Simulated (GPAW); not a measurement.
# Near-edge structure at the Se K edge of TaSe2 (R-3m), part 2 of 2

Aim: the near-edge shape at the Se K edge of TaSe2 (R-3m), and what the core hole does to it.

GPAW 26.7.0; X-ray absorption from dipole matrix elements to empty bands, plane-wave PAW LDA.

So far. Step 3 (Spectrum without a core hole, Se atom 2): Main maxima below 30 eV (height): 1.4 eV (0.97), 4.4 eV (1.11), 11.2 eV (1.39), 16.0 eV (0.88), 21.6 eV (0.86) and 27.6 eV (0.87). A K edge sees empty p states; the first features are Se p mixed into the empty d states of the Ta neighbours, and the broad ones above probably into the cations' higher empty bands. Step 5 (Spectrum with XCH, Se atom 2): Main maxima below 30 eV (height): 3.8 eV (1.17), 10.2 eV (1.42) and 21.8 eV (0.89). 

The database entry behind the starting cell has ideal inner coordinates that were not refined, so it need not match the best structure at ambient conditions.

### 7. Spectrum with XCH, Se atom 2

A smaller cell brings the holes closer; here they are 3.4 Å apart.

Changed against the first core-hole run: supercell atoms from 9 to 3; the field's mesh follows (4×4×3 to 7×7×7).

xas.py reads:

```python
import numpy as np
from ase import Atoms
from ase.parallel import parprint, paropen
from gpaw import GPAW, PW, FermiDirac, Mixer, MixerDif, setup_paths
from gpaw.test import gen
setup_paths.insert(0, '.')
gen('Se', name='fch1s', xcname='LDA', corehole=(1, 0, 1), write_xml=True)
from gpaw.mpi import world
world.barrier()

atoms = Atoms('TaSe2',
    cell=[[1.7185, 2.97652931, 0],
     [-1.7185, 2.97652931, 0],
     [0, -1.98435288, 6.40333333]],
    scaled_positions=[[0, 0, 0],
     [0.75, 0.75, 0.25],
     [0.25, 0.25, 0.75]],
    pbc=True)
atoms.calc = calc = GPAW(legacy_gpaw=True, mode=PW(430, force_complex_dtype=True), xc='LDA', setups={1: 'fch1s'},
    kpts={'size': (7, 7, 7), 'gamma': True}, occupations=FermiDirac(0.1),
    charge=-1, mixer=Mixer(0.1, 5, 50), maxiter=150,
    convergence={'density': 0.0001, 'eigenstates': 1e-6}, txt='scf.txt')
energy = atoms.get_potential_energy() + calc.get_reference_energy()
ef = calc.get_fermi_level()
out = dict(energy=energy, fermi=ef, forces=atoms.get_forces().tolist())
parprint(f'all-electron energy {energy:.4f} eV, Fermi level {ef:.4f} eV')
ev = np.array([[calc.get_eigenvalues(k, s) for k in range(len(calc.get_ibz_k_points()))] for s in range(calc.get_number_of_spins())])
out['homo'], out['lumo'], out['counts'] = ev[ev < ef].max(), ev[ev > ef].min(), sorted(set((ev < ef).sum((0, 2)).tolist()))
out['filled'] = (ev[:, 0] < ef).sum(1).tolist()

from ase.units import Ha
from gpaw.xas import dipole_matrix_elements
nb = int(calc.get_number_of_electrons() / 2) + 47
top, nb = nb, nb + 8 + nb // 12
nscf = calc.fixed_density(kpts={'size': (7, 7, 7), 'gamma': True}, nbands=nb,
    convergence={'bands': top, 'eigenstates': 5e-3}, maxiter=60, txt='nscf.txt')
cell = atoms.cell.array
ops = [cell.T @ U.T @ np.linalg.inv(cell.T) for U in nscf.wfs.kd.symmetry.op_scc]
E = np.arange(-6, 34, 0.1)
fwhm = np.interp(E, [4, 25], [2.33, 3.5])
Y, X, zero, highest = 0, 0, 1e9, 1e9
for spin in range(nscf.get_number_of_spins()):
    wfs = nscf.wfs
    mine = wfs.bd.get_slice()  # this rank's bands
    A = dipole_matrix_elements(wfs.setups[1])
    eps = np.zeros((wfs.kd.nibzkpts, nb))
    d = np.zeros((3, A.shape[1], wfs.kd.nibzkpts, nb), complex)
    for kpt in wfs.kpt_u:
        if kpt.s == spin and 1 in kpt.P_ani:
            eps[kpt.k, mine] = kpt.eps_n * Ha
            d[:, :, kpt.k, mine] = (kpt.weight * wfs.nspins / 2) ** 0.5 * np.inner(A, kpt.P_ani[1])
    world.sum(eps)
    world.sum(d)
    T = np.einsum('amkn,bmkn->abkn', d, d.conj()).real
    T = sum(np.einsum('ai,ijkn,bj->abkn', R, T, R) for R in ops) / len(ops)
    empty = eps > ef
    zero, highest = min(zero, eps[empty].min()), min(highest, eps[:, top - 1].min())
    lines = [(eps, T, empty)] if spin == 0 else lines + [(eps, T, empty)]
for eps, T, empty in lines:
    f = np.einsum('aakn->akn', T).reshape(3, -1)
    x = eps.ravel() - zero
    w = np.interp(x, E, fwhm) / 2.35482
    g = np.exp(-0.5 * ((E[:, None] - x) / w) ** 2) / (w * (2 * np.pi) ** 0.5)
    Y = Y + (f * empty.ravel()) @ g.T
    X = X + (f * ~empty.ravel()) @ g.T
out.update(E=E.round(2).tolist(), xas=Y.tolist(), xes=X.tolist(), zero=zero, valid=highest - zero, nk=len(eps), nb=nb)
for i in range(0, len(E), 10):
    parprint(f'{E[i]:7.2f}', *(f'{v:10.3e}' for v in Y[:, i]))
import json
with paropen('out.json', 'w') as f:
    json.dump(out, f)
```

Launch:

```
$ OMP_NUM_THREADS=1 mpirun -n 4 gpaw python xas.py
```

The job ended after 25 s (4 MPI ranks of AMD EPYC 9R14 (Zen 4), shared host; peak memory 0.3 GiB).

These settings depart from the first run's and aren't meant as converged.

Against the first run the r.m.s. difference is 10 %. The highest intensity below 24 eV goes from 10.2 eV (1.42) to 9.2 eV (1.53).

```
E (eV)  first run  this run
  -2.0       0.02      0.03
  -0.5       0.29      0.36
   1.0       0.82      0.77
   2.5       0.98      0.88
   4.0       1.17      1.17
   5.5       1.00      1.11
   7.0       1.00      1.17
   8.5       1.25      1.48
  10.0       1.41      1.48
  11.5       1.28      1.09
  13.0       0.92      0.79
  14.5       0.81      0.76
  16.0       0.83      0.75
  17.5       0.80      0.78
  19.0       0.81      0.83
  20.5       0.87      0.89
  22.0       0.89      0.90
  23.5       0.86      0.89
  25.0       0.85      0.90
  26.5       0.92      0.89
  28.0       0.96      0.91
  29.5       0.99      1.01
  31.0       1.04      1.11
```

### 8. Spectrum with XCH, Se atom 2

A test of how far the result depends on this setting.

Changed against the first core-hole run: broadening from Gaussian full width 2.33 eV up to 4 eV, rising linearly to 3.5 eV at 25 eV to Gaussian full width 0.5 eV up to 4 eV, rising linearly to 1.5 eV at 25 eV.

xas.py: that of step 7 with these lines changed.

```diff
@@ -10,12 +10,18 @@
 
-atoms = Atoms('TaSe2',
-    cell=[[1.7185, 2.97652931, 0],
-     [-1.7185, 2.97652931, 0],
-     [0, -1.98435288, 6.40333333]],
+atoms = Atoms('Ta3Se6',
+    cell=[[0, 5.95305863, 0],
+     [5.1555, 2.97652931, 0],
+     [-1.7185, -0.99217644, -6.40333333]],
     scaled_positions=[[0, 0, 0],
-     [0.75, 0.75, 0.25],
-     [0.25, 0.25, 0.75]],
+     [0.33333333, 0.33333333, 0],
+     [0.66666667, 0.66666667, 0],
+     [0, 0.25, 0.75],
+     [0.33333333, 0.58333333, 0.75],
+     [0.66666667, 0.91666667, 0.75],
+     [0, 0.75, 0.25],
+     [0.33333333, 0.08333333, 0.25],
+     [0.66666667, 0.41666667, 0.25]],
     pbc=True)
-atoms.calc = calc = GPAW(legacy_gpaw=True, mode=PW(430, force_complex_dtype=True), xc='LDA', setups={1: 'fch1s'},
-    kpts={'size': (7, 7, 7), 'gamma': True}, occupations=FermiDirac(0.1),
+atoms.calc = calc = GPAW(legacy_gpaw=True, mode=PW(430, force_complex_dtype=True), xc='LDA', setups={3: 'fch1s'},
+    kpts={'size': (4, 4, 3), 'gamma': True}, occupations=FermiDirac(0.1),
     charge=-1, mixer=Mixer(0.1, 5, 50), maxiter=150,
@@ -32,5 +38,5 @@
 from gpaw.xas import dipole_matrix_elements
-nb = int(calc.get_number_of_electrons() / 2) + 47
+nb = int(calc.get_number_of_electrons() / 2) + 135
 top, nb = nb, nb + 8 + nb // 12
-nscf = calc.fixed_density(kpts={'size': (7, 7, 7), 'gamma': True}, nbands=nb,
+nscf = calc.fixed_density(kpts={'size': (4, 4, 4), 'gamma': True}, nbands=nb,
     convergence={'bands': top, 'eigenstates': 5e-3}, maxiter=60, txt='nscf.txt')
@@ -39,3 +45,3 @@
 E = np.arange(-6, 34, 0.1)
-fwhm = np.interp(E, [4, 25], [2.33, 3.5])
+fwhm = np.interp(E, [4, 25], [0.5, 1.5])
 Y, X, zero, highest = 0, 0, 1e9, 1e9
@@ -44,3 +50,3 @@
     mine = wfs.bd.get_slice()  # this rank's bands
-    A = dipole_matrix_elements(wfs.setups[1])
+    A = dipole_matrix_elements(wfs.setups[3])
     eps = np.zeros((wfs.kd.nibzkpts, nb))
@@ -48,5 +54,5 @@
     for kpt in wfs.kpt_u:
-        if kpt.s == spin and 1 in kpt.P_ani:
+        if kpt.s == spin and 3 in kpt.P_ani:
             eps[kpt.k, mine] = kpt.eps_n * Ha
-            d[:, :, kpt.k, mine] = (kpt.weight * wfs.nspins / 2) ** 0.5 * np.inner(A, kpt.P_ani[1])
+            d[:, :, kpt.k, mine] = (kpt.weight * wfs.nspins / 2) ** 0.5 * np.inner(A, kpt.P_ani[3])
     world.sum(eps)
```

Wall time 79 s (4 MPI ranks); peak memory 0.47 GiB.

```
E (eV)  first run  this run
  -2.0       0.02      0.00
  -1.0       0.14      0.00
   0.0       0.49      0.28
   1.0       0.82      0.99
   2.0       0.92      0.60
   3.0       1.08      1.00
   4.0       1.17      1.50
   5.0       1.04      0.59
   6.0       0.98      1.30
   7.0       1.00      0.66
   8.0       1.15      1.34
   9.0       1.33      1.41
  10.0       1.41      1.35
  11.0       1.37      1.69
  12.0       1.16      1.08
  13.0       0.92      0.70
  14.0       0.82      0.86
  15.0       0.82      0.67
  16.0       0.83      1.06
  17.0       0.81      0.65
  18.0       0.79      0.80
  19.0       0.81      0.75
  20.0       0.85      0.86
  21.0       0.88      0.90
  22.0       0.89      0.88
  23.0       0.87      0.93
  24.0       0.85      0.77
  25.0       0.85      0.78
  26.0       0.90      0.90
  27.0       0.94      1.02
  28.0       0.96      0.92
  29.0       0.97      0.93
  30.0       1.00      0.98
  31.0       1.04      1.04
  32.0       1.07      1.08
```

Against the first run the r.m.s. difference is 21 %. Another feature, at 3.7 eV (1.96), becomes the highest below 24 eV; the one at 10.2 eV (1.42) is now at 11.2 eV (1.74).

The photon energy of the zero moves by +0.00 eV.

### 9. With and without the hole

Both curves are counted from their own zero, so only the shift of weight within the empty states shows.

```
E (eV)  no hole   XCH
  -2.0     0.03  0.02
  -1.0     0.21  0.14
   0.0     0.59  0.49
   1.0     0.93  0.82
   2.0     0.94  0.92
   3.0     0.92  1.08
   4.0     1.09  1.17
   5.0     1.06  1.04
   6.0     0.97  0.98
   7.0     0.99  1.00
   8.0     1.04  1.15
   9.0     1.15  1.33
  10.0     1.29  1.41
  11.0     1.39  1.37
  12.0     1.34  1.16
  13.0     1.12  0.92
  14.0     0.91  0.82
  15.0     0.85  0.82
  16.0     0.88  0.83
  17.0     0.84  0.81
  18.0     0.77  0.79
  19.0     0.75  0.81
  20.0     0.79  0.85
  21.0     0.85  0.88
  22.0     0.86  0.89
  23.0     0.81  0.87
  24.0     0.76  0.85
  25.0     0.76  0.85
  26.0     0.81  0.90
  27.0     0.86  0.94
  28.0     0.87  0.96
  29.0     0.84  0.97
  30.0     0.84  1.00
  31.0     0.90  1.04
  32.0     0.98  1.07
```

With each curve scaled to its own mean, the area from −2 to 6 eV with the hole is 6.2 against 6.2, and the centre of weight from −1 to 20 eV moves by -0.0 eV (first and strongest maxima below 20 eV: 1.4 eV (0.97), 4.4 eV (1.11) and 11.2 eV (1.39) without the hole, 3.8 eV (1.17) and 10.2 eV (1.42) with it), a small effect on these measures.

### 10. Summary of results

```json
{
  "absorber and edge": "Se K, atom 2 of the ground-state input (counted from 1)",
  "surroundings": "3 Ta at 2.55 Å (pyramidal, site symmetry 3m)",
  "highest intensity below 24 eV": "10.2 eV above the zero, height 1.42"
}
```

**Reading.** The Se K edge of atom 2, with 3 Ta at 2.55 Å (pyramidal, site symmetry 3m), has its highest intensity of the first 24 eV at 10.2 eV above the zero, 1.4 times the mean level of the first 20 eV (Gaussian full width 2.33 eV up to 4 eV, rising linearly to 3.5 eV at 25 eV). With each curve scaled to its own mean, the area from −2 to 6 eV with the hole is 6.2 against 6.2, and the centre of weight from −1 to 20 eV moves by -0.0 eV (first and strongest maxima below 20 eV: 1.4 eV (0.97), 4.4 eV (1.11) and 11.2 eV (1.39) without the hole, 3.8 eV (1.17) and 10.2 eV (1.42) with it), a small effect on these measures. A cell with holes 3.4 Å apart changes the curve by 10 % r.m.s. (9 % after the best shift). Changing the broadening from Gaussian full width 2.33 eV up to 4 eV, rising linearly to 3.5 eV at 25 eV to Gaussian full width 0.5 eV up to 4 eV, rising linearly to 1.5 eV at 25 eV alters the shape by 21 % r.m.s., a modest effect on the whole, though the highest intensity moves to 3.7 eV. At the Se K edge of atom 2 polarisation matters most near 5.8 eV, where the curves differ by 0.7 on this scale. The script folds with a Gaussian, whereas the core hole's own line is a Lorentzian, so the onset is too steep and the first peak too high. The primitive cell holds an odd number of electrons, so a spin-paired run has to come out metallic; that is right for a metal, but some such compounds are magnetic or distorted insulators. The holes are only 6.0 Å apart, so the shape is probably not converged with cell size; no larger cell was run here. The structure is a published determination, not relaxed.

[Logs are printed without paths, hosts, clocks, repeated set-up lines and the standing remarks that a program may print on its own settings, such as how far it seeks lower states.]

[Hosts, paths, dates, database ids (printed as entryN), source tags and the programs' standing remarks are cut or masked in the printed files.]

[Lists of maxima count a maximum above −3 eV only where it reaches 4 % of the highest in the window and stands out from its surroundings by 2 % of it (1.5 % where it reaches 55 %); shoulders and weaker maxima are passed over, and of the rest the first, up to two pre-edge ones and the few strongest are named.]
